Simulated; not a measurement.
# KCaF3 (Pm-3m): a soft mode frozen in

Wanted: the energy along a soft mode of KCaF3 (Pm-3m) and the structure at the end.

Calculated with an electronic-structure code; DFT PBEsol, scalar-relativistic, plane waves, PAW; PAW set soft_1.

Most raw output is cut from this account.

**1. The starting structure**

The structure is cubic, space group Pm-3m (No. 221). The conventional cell has a = 4.407 Å, b = 4.407 Å, c = 4.407 Å, α = 90.00°, β = 90.00°, γ = 90.00°. Nearest to K lie 12 F at 3.12 Å. Ca has 6 F at 2.20 Å nearest. Nearest to F lie 2 Ca at 2.20 Å and 4 K at 3.12 Å. Farther neighbours and most contacts between anions are not listed.

**2. Response at finite wavevector**

The cell comes from relaxations at this level that are not shown. Stability and thermal properties need the whole zone. Linear response on a 4×4×4 q mesh gives force constants as far as a supercell of that size would, and the tensors from the zone-centre run are typed in so that the long-range dipole term is interpolated apart.

input.yaml

```yaml
crystal:
  lattice:
    - [4.4069609864, 0.0, 0.0]
    - [0.0, 4.4069609864, 0.0]
    - [0.0, 0.0, 4.4069609864]
  atoms:
    - { symbol: K, position: [0.5, 0.5, 0.5] }
    - { symbol: Ca, position: [0.0, 0.0, 0.0] }
    - { symbol: F, position: [0.0, 0.5, 0.0] }
    - { symbol: F, position: [0.0, 0.0, 0.5] }
    - { symbol: F, position: [0.5, 0.0, 0.0] }
kpoints:
  mp_grid: { grid: [8, 8, 8] }
hamiltonian:
  xc: pbesol
  pseudopotentials: { kind: paw, paw: { folder: soft_1 }, xc_functional: pbe }
scf:
  occupations: { method: fixed }
output:
  eigenvalues: true
phonons:
  method: dfpt
  qmesh: [4, 4, 4]
  temperatures: { t_max: 1000, t_step: 50 }
  qpath:
    path:
      - [[0.0, 0.0, 0.0], [0.0, 0.5, 0.0], [0.5, 0.5, 0.0], [0.0, 0.0, 0.0], [0.5, 0.5, 0.5], [0.0, 0.5, 0.0]]
      - [[0.5, 0.5, 0.5], [0.5, 0.5, 0.0]]
    npoints: 10
  non_analytic_term:
    high_frequency_dielectric_tensor: [[2.0829, 0.0, 0.0], [0.0, 2.0829, 0.0], [0.0, 0.0, 2.0829]]
    born_effective_charges:
      - { species: K, tensor: [[1.1857, 0.0, 0.0], [0.0, 1.1857, 0.0], [0.0, 0.0, 1.1857]] }
      - { species: Ca, tensor: [[2.3294, 0.0, 0.0], [0.0, 2.3294, 0.0], [0.0, 0.0, 2.3294]] }
      - { species: F, tensor: [[-0.9114, 0.0, 0.0], [0.0, -1.6924, 0.0], [0.0, 0.0, -0.9114]] }
      - { species: F, tensor: [[-0.9114, 0.0, 0.0], [0.0, -0.9114, 0.0], [0.0, 0.0, -1.6924]] }
      - { species: F, tensor: [[-1.6924, 0.0, 0.0], [0.0, -0.9114, 0.0], [0.0, 0.0, -0.9114]] }
    source: "zone-centre run at this cell"
```

The run is started by

```
$ dft run input.yaml --threads 4 --pin off --max-ram 10240MiB --backend cpu --events-out ev --progress --plain --runs-dir out
```

Elapsed: 12 min, on 4 threads of Arm Neoverse V1, shared host; peak memory 2.5 GiB; 47 min of CPU time.

This step gave:

- gap on the k-mesh: 6.257 eV
- volume per atom: 17.12 Å³
- sum-rule residual before enforcement: 8.75e-4 eV/Å²
- lowest frequency on the path: -97.05 cm⁻¹
- point group: m-3m
- highest frequency on the path or at a solved wavevector: 511.1 cm⁻¹
- highest optical mode at the zone centre (no LO-TO term): 421.5 cm⁻¹
- lowest optical zone-centre mode: -49.39 cm⁻¹
- lowest mode on the q mesh (acoustic modes at Γ apart): -97.05 cm⁻¹

Frequencies (cm⁻¹) solved at each irreducible wavevector; negative means imaginary. Frequencies by wavevector, by row:

```
q in reciprocal lattice units  star  mode 1  mode 2  mode 3  mode 4  mode 13  mode 14  mode 15
                        0 0 0     1   -49.4   -49.4   -49.4       0    421.5    421.5    421.5
                     0 0 0.25     6   -42.8   -42.8    29.6    29.6    421.2    421.2    490.2
                     0 0 -0.5     3   -32.8   -32.8    27.2    27.2      421      421    448.7
                  0 0.25 0.25    12   -58.5   -32.2   -31.6    49.1    409.1      421    493.9
                  0 0.25 -0.5    12   -69.1   -33.6      -7    15.1    398.5    420.8    473.3
                  0 -0.5 -0.5     3   -95.8   -52.3   -52.3    35.2    383.6    420.5      470
               0.25 0.25 0.25     8   -55.4   -52.4   -52.4    24.9    408.8    408.8    499.1
               0.25 0.25 -0.5    12   -72.5   -63.9   -40.9   -29.9    394.5    408.5    487.5
               0.25 -0.5 -0.5     6   -96.4   -68.7   -68.7    -7.2    383.4    402.4    485.5
               -0.5 -0.5 -0.5     1     -97     -97     -97   -30.2    383.3    383.3    486.2
```

Interpolated from a 4×4×4 q mesh, with the LO-TO term (at Γ the limit along the path; where Γ stands inside the path, tables give the limit on arrival). The phonon branches at the labelled points (cm⁻¹):

```
    point  branch 1  branch 2  branch 3  branch 4  branch 12  branch 13  branch 14  branch 15
        Γ       -49       -49         0         0        219        422        422        511
  halfway       -43       -43        30        30        270        421        421        490
        X       -33       -33        27        27        348        421        421        449
  halfway       -69       -34        -7        15        334        398        421        473
        M       -96       -52       -52        35        319        384        420        470
  halfway       -58       -32       -32        49        266        409        421        494
        Γ       -49       -49         0         0        219        422        422        511
  halfway       -55       -52       -52        25        262        409        409        499
        R       -97       -97       -97       -30        303        383        383        486
  halfway       -72       -64       -41       -30        323        394        408        488
        X       -33       -33        27        27        348        421        421        449
jump to R       -97       -97       -97       -30        303        383        383        486
  halfway       -96       -69       -69        -7        312        383        402        486
        M       -96       -52       -52        35        319        384        420        470
```

Symmetry leaves 10 wavevectors to solve. The lowest mode among them, the acoustic zeros apart, lies at q = (-0.5, -0.5, -0.5) and is imaginary, 97.0i cm⁻¹, so the energy falls along it.

**3. The mode frozen in, largest atomic shift 0 Å**

The mode followed lies at q = (0, -0.5, -0.5) with frequency 95.8i cm⁻¹, one of the unstable modes though not the softest. At small amplitude the distorted cell has space group no. 127 by a symmetry search on the positions. The undistorted cell that holds it gives the zero of energy on the same k mesh.

System of this step: KCaF3. The structure is cubic, space group Pm-3m (No. 221). The conventional cell has a = 4.407 Å, b = 4.407 Å, c = 4.407 Å, α = 90.00°, β = 90.00°, γ = 90.00°. K has 12 F at 3.12 Å nearest. Nearest to Ca lie 6 F at 2.20 Å. Nearest to F lie 2 Ca at 2.20 Å and 4 K at 3.12 Å. Nearest to F lie 2 Ca at 2.20 Å and 4 K at 3.12 Å. Farther neighbours and most contacts between anions are not listed.

input.yaml

```yaml
crystal:
  lattice:
    - [-4.4069609864, 0.0, 0.0]
    - [0.0, -4.4069609864, -4.4069609864]
    - [0.0, -4.4069609864, 4.4069609864]
  atoms:
    - { symbol: K, position: [0.5, 0.0, 0.5] }
    - { symbol: K, position: [0.5, 0.5, 0.0] }
    - { symbol: Ca, position: [0.0, 0.5, 0.5] }
    - { symbol: Ca, position: [0.0, 0.0, 0.0] }
    - { symbol: F, position: [0.0, 0.25, 0.25] }
    - { symbol: F, position: [0.0, 0.75, 0.75] }
    - { symbol: F, position: [0.0, 0.25, 0.75] }
    - { symbol: F, position: [0.0, 0.75, 0.25] }
    - { symbol: F, position: [0.5, 0.5, 0.5] }
    - { symbol: F, position: [0.5, 0.0, 0.0] }
kpoints:
  mp_grid: { grid: [6, 4, 4] }
hamiltonian:
  xc: pbesol
  pseudopotentials: { kind: paw, paw: { folder: soft_1 }, xc_functional: pbe }
scf:
  occupations: { method: gaussian, width: 0.02 }
output:
  forces: true
  stress: true
  eigenvalues: true
```

The job ended after 5.2 s (4 threads; peak memory 0.56 GiB).

This step gave:

```
pressure                         : -0.002135 GPa
energy from the undistorted cell : 0 meV/atom
```

At this level the gap is 6.26 eV on the k-mesh of the self-consistent run, which can miss the band edges.

**4. The mode frozen in, largest atomic shift 0.45 Å**

The atoms are moved along the unstable eigenvector, the largest shift by 0.45 Å, with the cell fixed.

input.yaml, the sections that differ from step 3:

```yaml
crystal:
  lattice:
    - [-4.4069609864, 0.0, 0.0]
    - [0.0, -4.4069609864, -4.4069609864]
    - [0.0, -4.4069609864, 4.4069609864]
  atoms:
    - { symbol: K, position: [0.5, 0.0, 0.5] }
    - { symbol: K, position: [0.5, 0.5, 0.0] }
    - { symbol: Ca, position: [0.0, 0.5, 0.5] }
    - { symbol: Ca, position: [0.0, 0.0, 0.0] }
    - { symbol: F, position: [0.0, 0.3010555915, 0.1989444085] }
    - { symbol: F, position: [0.0, 0.6989444085, 0.8010555915] }
    - { symbol: F, position: [0.0, 0.1989444085, 0.6989444085] }
    - { symbol: F, position: [0.0, 0.8010555915, 0.3010555915] }
    - { symbol: F, position: [0.5, 0.5, 0.5] }
    - { symbol: F, position: [0.5, 0.0, 0.0] }
# kpoints, hamiltonian, scf, output: as in step 3
```

Elapsed: 5.3 s, on 4 threads; peak memory 0.57 GiB.

This step gave:

* pressure: -1.120 GPa
* gap on the k-mesh: 6.372 eV
* energy from the undistorted cell: -15.30 meV/atom

The energy, extrapolated to zero smearing, is -15.30 meV/atom against the undistorted cell.

The run ends at a pressure of -1.12 GPa, with forces up to 0.058 eV/Å.

**5. Energy along the mode, all amplitudes (two of the runs are shown above)**

An imaginary frequency means negative curvature, so the energy should fall and then rise again as anharmonic terms take over.

This step gave:

```yaml
depth_at_the_lowest_point_sampled: 15.30 meV/atom
largest_atomic_shift_at_that_point: 0.45 Å
```

Table of energy from the parent by largest atomic shift:

```
largest atomic shift (Å)  energy from the parent (meV/atom)
                   0.000                                  0
                   0.040                             -0.204
                   0.080                             -0.809
                   0.140                              -2.41
                   0.220                              -5.57
                   0.320                              -10.3
                   0.450                              -15.3
                   0.600                              -13.8
```

Displacement at unit largest shift by atom:

```
atom  x (Å)  y (Å)  z (Å)  size
  K1   0.00   0.00   0.00  0.00
  K2   0.00   0.00   0.00  0.00
 Ca3   0.00   0.00   0.00  0.00
 Ca4   0.00   0.00   0.00  0.00
  F5   0.00   0.00  -1.00  1.00
  F6   0.00   0.00   1.00  1.00
  F7   0.00   1.00   0.00  1.00
  F8   0.00  -1.00   0.00  1.00
  F9   0.00   0.00   0.00  0.00
 F10   0.00   0.00   0.00  0.00
```

The lowest of the steps tried is at 0.45 Å, 15.3 meV/atom below the parent; the bottom of the well need not coincide with a step.

**6. Relaxation from the frozen mode**

Starting from the lowest point found, all atoms and the cell are let go, so that strain and other modes of the same symmetry can join in.

input.yaml, as its differences from that of step 4:

```diff
@@ -22,3 +22,3 @@
 scf:
-  occupations: { method: gaussian, width: 0.02 }
+  occupations: { method: fixed }
 output:
@@ -27 +27,6 @@
   eigenvalues: true
+relax:
+  adjacent_minimum: "off"
+  f_tol: 0.002
+  max_steps: 120
+  cell: { stress_tol: 0.03 }
```

Run time: 28 s. Hardware: 4 threads; peak memory 0.59 GiB; 1.8 min of CPU time.

The steps of the relaxation:

```
step  energy less that of the first step (eV)  largest force component (eV/Å)  pressure (GPa)  volume (Å³)
   1                                   0.0000                          0.0580           -1.12       171.18
   2                                  -0.0456                          0.0514           -0.07       166.89
   3                                  -0.0591                          0.0088            0.08       165.15
   4                                  -0.0587                          0.0005            0.00       165.52
  5*                                  -0.0527                          0.0003           -0.09       165.52
   6                                  -0.0534                          0.0006           -0.01       165.18
  7*                                  -0.0529                          0.0005           -0.01       165.18
```

Relaxation steps marked * repeat the geometry before them on a plane-wave basis chosen anew for their cell, so energy and pressure can jump there.

The run keeps the 16 symmetry operations that it works with, so distortions that break them were not tested.

```
     cell as run  before  after  change
           a (Å)   4.407  4.440  +0.7 %
           b (Å)   6.232  6.099  -2.1 %
           c (Å)   6.232  6.099  -2.1 %
volume (Å³/atom)   17.12  16.52  -3.5 %
```

The atoms that moved most (Å, as changes of fractional coordinates times the final cell):

```
atom     dx      dy      dz  length
  F6  0.000   0.000   0.121   0.121
  F7  0.000   0.121   0.000   0.121
  F8  0.000  -0.121   0.000   0.121
  F5  0.000   0.000  -0.121   0.121
```

Final coordinates:

```cif
data_structure
_symmetry_space_group_name_H-M 'P 1'
_symmetry_Int_Tables_number 1
_cell_length_a 4.4399
_cell_length_b 6.0995
_cell_length_c 6.0995
_cell_angle_alpha 90.000
_cell_angle_beta 90.000
_cell_angle_gamma 90.000
_cell_volume 165.18
loop_
_atom_site_label
_atom_site_type_symbol
_atom_site_fract_x
_atom_site_fract_y
_atom_site_fract_z
_atom_site_occupancy
K1 K 0.50000 0.00000 0.50000 1
K2 K 0.50000 0.50000 0.00000 1
Ca3 Ca 0.00000 0.50000 0.50000 1
Ca4 Ca 0.00000 0.00000 0.00000 1
F5 F 0.00000 0.31507 0.18493 1
F6 F 0.00000 0.68493 0.81507 1
F7 F 0.00000 0.18493 0.68493 1
F8 F 0.00000 0.81507 0.31507 1
F9 F 0.50000 0.50000 0.50000 1
F10 F 0.50000 0.00000 0.00000 1
```

This step gave:

```
pressure          : -0.009720 GPa
gap on the k-mesh : 6.564 eV
volume per atom   : 16.52 Å³
```

The distorted start has space group P4/mbm; the relaxation ends in P4/mbm.

**7. The new phase in its own primitive cell**

The relaxed structure is symmetrised, reduced to its primitive cell and relaxed tightly, as its phonons need.

input.yaml, the sections that differ from step 6:

```yaml
crystal:
  lattice:
    - [6.0994631892, 0.0, 0.0]
    - [0.0, 6.0994631892, 0.0]
    - [0.0, 0.0, 4.439929911]
  atoms:
    - { symbol: K, position: [0.0, 0.5, 0.5] }
    - { symbol: K, position: [0.5, 0.0, 0.5] }
    - { symbol: Ca, position: [0.5, 0.5, 0.0] }
    - { symbol: Ca, position: [0.0, 0.0, 0.0] }
    - { symbol: F, position: [0.315069135, 0.184930865, 0.0] }
    - { symbol: F, position: [0.684930865, 0.815069135, 0.0] }
    - { symbol: F, position: [0.184930865, 0.684930865, 0.0] }
    - { symbol: F, position: [0.815069135, 0.315069135, 0.0] }
    - { symbol: F, position: [0.5, 0.5, 0.5] }
    - { symbol: F, position: [0.0, 0.0, 0.5] }
kpoints:
  mp_grid: { grid: [4, 4, 6] }
relax:
  adjacent_minimum: "off"
  f_tol: 0.001
  max_steps: 60
  cell: { stress_tol: 0.01 }
# hamiltonian, scf, output: as in step 6
```

The job ended after 16 s (4 threads; peak memory 0.58 GiB; 60 s of CPU time).

Little changed from the start: no atom moved by 0.005 Å and no cell edge by 0.1 %.

Numbers from this step:

| Item | Value |
| --- | --- |
| pressure | -0.001779 GPa |
| gap on the k-mesh | 6.565 eV |
| volume per atom | 16.51 Å³ |
| direct gap on mesh | 6.587 eV |

The largest force component left is 0.029 meV/Å and the pressure is -0.002 GPa, within the tolerances set. The cell now holds 16.51 Å³/atom.

**8. The phases reached**

The phases reached along the modes that were followed are set side by side.

Energies are those of the first relaxation, on the mesh of the frozen mode; space group, volume and gap are those of the last relaxation. Phases, by row:

```
                  mode frozen in  space group  energy from parent (meV/atom)  volume (Å³/atom)  gap on mesh (eV)  lowest zone-centre optical mode (cm⁻¹)  largest shift (Å)
                          parent        Pm-3m                              0             17.12             6.257                                       –                  –
q = (-0.5, -0.5, -0.5), 97i cm⁻¹       I4/mcm                         -21.35              16.5             6.612                                     -58              0.565
q = (-0.5, -0.5, -0.5), 97i cm⁻¹         R-3c                          -22.3             16.58             6.643                                   -40.7              0.465
q = (-0.5, -0.5, -0.5), 97i cm⁻¹         Imma                         -24.61             16.53             6.669                                    34.8              0.569
   q = (0, -0.5, -0.5), 96i cm⁻¹       P4/mbm                         -20.59             16.51             6.565                                       –              0.561
```

**9. Results**

| Item | Value |
| --- | --- |
| unstable mode of the parent | q = (0, -0.5, -0.5), 96i cm⁻¹ |
| depth at the lowest point sampled | 15.3 meV/atom |
| largest atomic shift at that point | 0.45 Å |
| space group reached (within 0.01 Å) | P4/mbm |
| energy gained over the parent (first relaxation, on the mesh of the frozen mode) | 20.6 meV/atom |
| volume per atom, phase reached | 16.5 Å³ |
| gap on the k-mesh, phase reached | 6.57 eV |

Along this mode the structure falls into P4/mbm, 20.6 meV/atom below the parent. At the parent's cell the well is 15.30 meV/atom deep on the steps tried, with its lowest point at a shift of 0.45 Å. Relaxing atoms and cell changes the gain by +5.29 meV/atom against the lowest step (energies at zero smearing). The modes of the phase reached were not computed on this path. Of the 4 patterns followed to their end from this parent, this one ends 4.02 meV/atom above the lowest, Imma. Another end point lies within 1 meV/atom; how such a difference moves with mesh and cutoff was not tested. Each path keeps the symmetry of its pattern, so a lower phase may lie along a pattern not tried. The PAW files were made for PBE and serve the other functionals too.

[Logs are printed without paths, hosts, clocks, repeated set-up lines and the standing remarks that a program may print on its own settings, such as how far it seeks lower states.]

[Hosts, paths, dates, database ids (printed as entryN), source tags and the programs' standing remarks are cut or masked in the printed files.]
